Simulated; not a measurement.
# Si_i (4-fold void) in Si3N4 (P6_3/m), charge +1, part 2 of 2

One charge state (+1) of a self-interstitial in Si3N4 (P6_3/m), run in a cell of 126 host atoms with 1 Si put in.

Plane-wave PAW DFT, PBEsol; relaxation and single points of a defect supercell at fixed charge in a uniform background.

So far: Set-up; Relaxing the atoms, PBEsol.

**3. Single point on the relaxed structure**

Level of this step: plane-wave PAW DFT, PBEsol; single point of a charged defect supercell on the structure relaxed with PBEsol; PAW set soft_1.

Defect states can disperse in a cell of this size, so the energy is taken again at a 2×2×2 shifted mesh, on the relaxed structure. This run also reports how far each state near the gap is spread, and the spin density at the nuclei.

The sampling is now a 2×2×2 shifted mesh.

qp1_M1.point/input.yaml reads:

```yaml
crystal:
  checkpoint: "../qp1_M1.relax.run"
  host: checkpoint
total_charge: 1
basis:
  ecutwfc: 420
  xc_grid: 2
hamiltonian:
  xc: pbesol
  pseudopotentials: { kind: paw, paw: { folder: soft_1 }, xc_functional: pbe }
kpoints:
  mp_grid: { grid: [2, 2, 2], shift: [0.5, 0.5, 0.5] }
magnetization:
  spin_polarized: true
  initial_magnetization: 1
  spin_locking: { lock_magnetization: hard }
scf:
  occupations: { method: fermi_dirac, width: 0.01 }
  max_iter: 80
output:
  forces: true
  eigenvalues: true
  charged_corrections:
    epsilon: [4.29, 4.29, 4.37]
    static_epsilon: [8.29, 8.29, 8.25]
    defect_position: [0.353657, 0.639349, 0.218405]
  eigenstates: { localisation: true }
  populations: true
  efg: {}
checkpoint:
  read: "../qp1_M1.relax.run"
  write: "../qp1_M1.point.run"
  compress: false
  write_wavefunctions: false
  write_every: 100000
```

Started as:

```
> dft run input.yaml --threads 8 --pin off --max-ram 15073MiB --backend cpu --events-out ev --progress --plain --runs-dir out
```

Numbers of over 12 decimals in the logs are rounded to 6 here.

Output:

```text
[...]
crystal.checkpoint: the structure is that of <dir>, a `relax` run, at its step 8: its result, under pbesol at a charge of 1 e; 127 atoms read, 0 with a starting moment; crystal.structure_sha256 for this input is
[...]
Crystal: 127 atoms, lattice volume = 1318.628 Å³
Basis set: ecut = 420 eV, 25805 PW (Γ), exchange–correlation on 180×180×120 points (8 copies of the dense FFT grid, shifted against one another)
Bands: 417, of which v1, the nominal top of the filled ones, is band 290 counted from 1 (289 counted from 0)
Symmetry: 1 space group operations
[...]
k-points: 4 of 8 (time reversal used)
[...]
Stability of the state it starts from, as read at its close in the collinear treatment: not read negative (Ritz values of 1 − χ₀K, real part plus size of imaginary part, from 1.1 to 1.3, by its mixing steps under no symmetry); [...]
Starting moments: Σ|m| = 1 μB on 127 of 127 sites; this step starts from the density that it was given
[...]
iter 1 solved again at ethr=4.12e-8 eV; its pass at ethr=3.10e-3 eV (dr2=2.39e-4 eV) is discarded
[...]
SCF iter   5: F=-61591.084192 eV  HF=-61591.084192 eV  |F-HF|=1.60e-10  |Δ(HF+E_count)|=   1.63e-8  Δρ=3.16e-7 (↑3.16e-7 ↓3.00e-7)  dr2=4.67e-9  dr2_m=4.88e-11  M=1.000 μB ∫|m|=1.052 μB  ethr=4.87e-12  ⟨swp⟩=3.1  Hψ=7640  notcnv=0
SCF 1 converged in 5 iterations: F = -61591.084192 eV  dr2 = 4.67e-9
[...]
SCF converged after 5 iterations
Magnetization: 1.0000 μB (290.0000 up, 289.0000 down)
Absolute magnetization: 1.0553 μB (∫|ρ↑−ρ↓|, with the PAW one-centre terms)
[...]
Per-site moments (μB) at R_I (Å): [(0.000100782, 0.715174), (0.000701913, 0.704524), (2.8522656371347657e-5, 0.715230), [... 124 left out ...]
Free energy (F): -61591.084192 eV
[...]
Internal energy: -61591.084192 eV  (E = F + TS)
E sigma→0 (E₀):  -61591.084192 eV
Fermi energy:    10.872384 (↑ 11.200733, ↓ 9.807734) eV
[...]
--- Forces (eV/Å), atoms counted from 1 ---
  atom   1  Si     0.00182267    -0.00010162     0.00037670
  atom   2  Si    -0.00158941     0.00047022    -0.00280413
  [... 2 atoms left out ...]
  atom   5  Si    -0.00339382    -0.00394724     0.00098069
  [... 1 atom left out ...]
  atom   7  Si    -0.00260075     0.00483538     0.00047844
  [... 3 atoms left out ...]
  atom  11  Si     0.00093373    -0.00673590    -0.00152087
  [... 13 atoms left out ...]
  atom  25  N     -0.00434668    -0.00021941    -0.00157315
  [... 3 atoms left out ...]
  atom  29  N      0.00406860     0.00026140     0.00093241
  [... 5 atoms left out ...]
  atom  35  N     -0.00189401     0.00209507    -0.00132704
  [... 11 atoms left out ...]
  atom  47  Si    -0.00250906     0.00200184    -0.00113085
  [... 23 atoms left out ...]
  atom  71  N      0.00185278     0.00278804     0.00053747
  [... 55 atoms left out ...]
  atom 127  Si    -0.00311212     0.00168857     0.00001564
  max |Σ_I F_I| component: 8.26e-6 eV/Å
--- PAW observables at the nuclei: V_zz in 10²¹ V/m², potentials from the cell's mean, atoms counted from 1 ---
  [... 2 lines on atoms farther from the defect left out ...]
  atom   2  Si V_zz =    +2.223931   η = 0.9735   by run symmetry: allowed
            electrostatic potential = -1359.639858 V   contact ρ = 12820.662554 e/Å³   contact ρ_s (e/Å³): all electrons -0.009969, valence -0.008480
  [... 4 lines on atoms farther from the defect left out ...]
  atom   5  Si V_zz =    +2.238344   η = 0.9658   by run symmetry: allowed
[...]
atom   7  Si V_zz =    +2.221813   η = 0.9737   by run symmetry: allowed
[...]
atom  11  Si V_zz =    +2.227301   η = 0.9679   by run symmetry: allowed
[...]
atom  25  N  V_zz =    -3.700697   η = 0.0684   by run symmetry: allowed
[...]
atom  29  N  V_zz =    -3.689898   η = 0.0685   by run symmetry: allowed
[...]
atom  35  N  V_zz =    -3.698197   η = 0.0678   by run symmetry: allowed
[...]
atom  47  Si V_zz =    -1.279962   η = 0.9617   by run symmetry: allowed
[...]
atom  71  N  V_zz =    -4.819780   η = 0.0347   by run symmetry: allowed
[...]
atom 127  Si V_zz =   -13.118374   η = 0.0005   by run symmetry: allowed
[...]
F Makov-Payne    = n/a  (the rows are of the electrons' constant alone; dft place-levels tells what screens the charge)
[...]
--- Band table (eV; the first three rows and the last of 8) ---
[...]
[... further k-points left out ...]
--- Löwdin populations: 127 sites ---
  site symbol       q [e]    m [muB]
     0     Si      2.6383     0.0007
     1     Si      2.6702     0.0055
  [... 2 atoms left out ...]
     4     Si      2.6702     0.0054
  [... 1 atom left out ...]
     6     Si      2.6702     0.0054
  [... 3 atoms left out ...]
    10     Si      2.6701     0.0053
  [... 13 atoms left out ...]
    24      N      5.8530     0.0134
  [... 3 atoms left out ...]
    28      N      5.8527     0.0132
  [... 5 atoms left out ...]
    34      N      5.8529     0.0132
  [... 11 atoms left out ...]
    46     Si      2.6442    -0.0001
  [... 23 atoms left out ...]
    70      N      5.8889     0.0103
  [... 55 atoms left out ...]
   126     Si      3.7353     0.7679
  spilling = 0.014033 (of n_electrons = 579.000000)
```

It took 3.9 min on 8 threads of Arm Neoverse V2, shared host; peak memory 10 GiB.

The column dr2 measures how far the density is from self-consistency, as an energy; F and HF (Harris–Foulkes) agree once it is small.

Under PBEsol at a 2×2×2 shifted mesh the largest force component on this structure is 0.01 eV/Å.

States next to the filling edge at the first k-point, on the run's own zero (eigenstates.tsv). The participation number counts the atoms that a state is spread over, of 127; bands count from 0.

```tsv
spin	band	energy (eV)	occupation	participation	largest share on	share
down	283	7.764	1.00	55.6	N112	0.03
down	284	7.909	1.00	31.4	N105	0.07
down	285	7.912	1.00	30.8	N107	0.06
down	286	7.960	1.00	71.4	N63	0.03
down	287	8.036	1.00	58.5	N21	0.03
down	288	8.296	1.00	8.3	Si127	0.28
down	289	11.322	0.00	3.7	Si127	0.51
down	290	12.176	0.00	7.0	Si127	0.35
down	291	12.184	0.00	6.7	Si127	0.36
down	292	12.800	0.00	90.5	Si5	0.02
down	293	12.820	0.00	90.1	Si7	0.03
up	284	7.904	1.00	34.5	N105	0.07
up	285	7.910	1.00	30.5	N107	0.06
up	286	7.943	1.00	59.5	N63	0.04
up	287	8.033	1.00	58.2	N21	0.03
up	288	8.038	1.00	14.5	Si127	0.19
up	289	10.419	1.00	3.3	Si127	0.54
up	290	11.994	0.00	6.2	Si127	0.38
up	291	12.000	0.00	6.1	Si127	0.38
up	292	12.785	0.00	88.2	Si5	0.02
up	293	12.810	0.00	90.1	Si7	0.03
up	294	12.869	0.00	104.3	Si17	0.01
```

Under PBEsol at the first k-point of a 2×2×2 shifted mesh, the highest filled state is spin up, spread over 3 of 127 atoms, and the lowest empty one, 0.90 eV above it, is spin down, spread over 4 of 127 atoms.

Valence electrons by atom (Löwdin), nearest atoms first, with the excess over far atoms of the same element, which can also hold differences between inequivalent host sites (the log counts sites from 0):

```tsv
atom	distance from the centre (Å)	electrons	excess
Si127	0.70	3.735	1.097
N29	2.21	5.853	-0.047
N25	2.22	5.853	-0.046
N35	2.23	5.853	-0.046
Si2	2.27	2.670	0.032
N71	2.56	5.889	-0.011
Si5	2.65	2.670	0.032
Si47	2.89	2.644	0.006
```

The largest moments in the atoms' spheres: Si127 0.31, N25 0.01, N35 0.01, N38 0.01, N29 0.01, N31 0.01 μB.

Isotropic hyperfine couplings from the contact spin densities (Fermi contact term with core polarisation, no dipolar part), the largest:

```tsv
atom	isotope	distance from the centre (Å)	contact spin density (e/Å³)	A (MHz)
Si127	29Si	0.70	-0.537	70.7
Si86	29Si	3.43	0.0322	-4.2
Si47	29Si	2.89	0.0321	-4.2
Si95	29Si	3.87	0.0318	-4.2
Si49	29Si	3.18	0.0317	-4.2
Si97	29Si	4.09	0.0317	-4.2
Si58	29Si	3.65	0.0315	-4.1
N25	14N	2.22	0.0515	2.5
N35	14N	2.23	0.0511	2.4
N38	14N	2.98	0.0510	2.4
```

**4. Results**

```yaml
charge: +1
total_moment: 1.00 μB, locked in the input
energy_gained_in_the_first_finished_relaxation_of_this_state_as_set_up: 5.92 eV, from the start as set up
largest_displacement_from_the_places_given_at_the_start: 0.70 Å
neighbours_of_si127: N 2.53, N 2.53, N 2.53, N 2.53, N 2.53, N 2.53 Å
highest_filled_state_at_the_first_k_point: spin up, spread over 3 of 127 atoms
lowest_empty_state_at_the_first_k_point: 0.90 eV above it, spin down, spread over 4 of 127 atoms
largest_contact_hyperfine_coupling: 71 MHz (29Si, Si127)
```

In words: At charge +1 the cell relaxes by 5.92 eV from its start (a figure that depends in part on that start) in its first finished relaxation; after the last one (PBEsol) atoms stand up to 0.70 Å from the places given at the start; at the first k-point the highest filled state is spread over 3 of 127 atoms and the lowest empty one lies 0.90 eV above it. The energy fell by 5.918 eV from the randomly displaced start; against the sites as typed, Si127 ends farthest off, by 0.70 Å, once the mean shift is taken out. Si127 ends 0.70 Å from where it was put, so the defect's name tells the start alone. Limits: the images are only 8.7 Å apart; PBEsol makes the gap too small and tends to spread out bound carriers.

[Logs are printed without paths, hosts, clocks, repeated set-up lines and the standing remarks that a program may print on its own settings, such as how far it seeks lower states.]

[Hosts, paths, dates, database ids (printed as entryN), source tags and the programs' standing remarks are cut or masked in the printed files.]

[A defect's name tells the site on which it was built; relaxed atoms can leave that site.]

[For some hosts the program warned that the k-mesh of the response run may be too coarse for force constants and the static dielectric constant; such warnings are not shown here.]
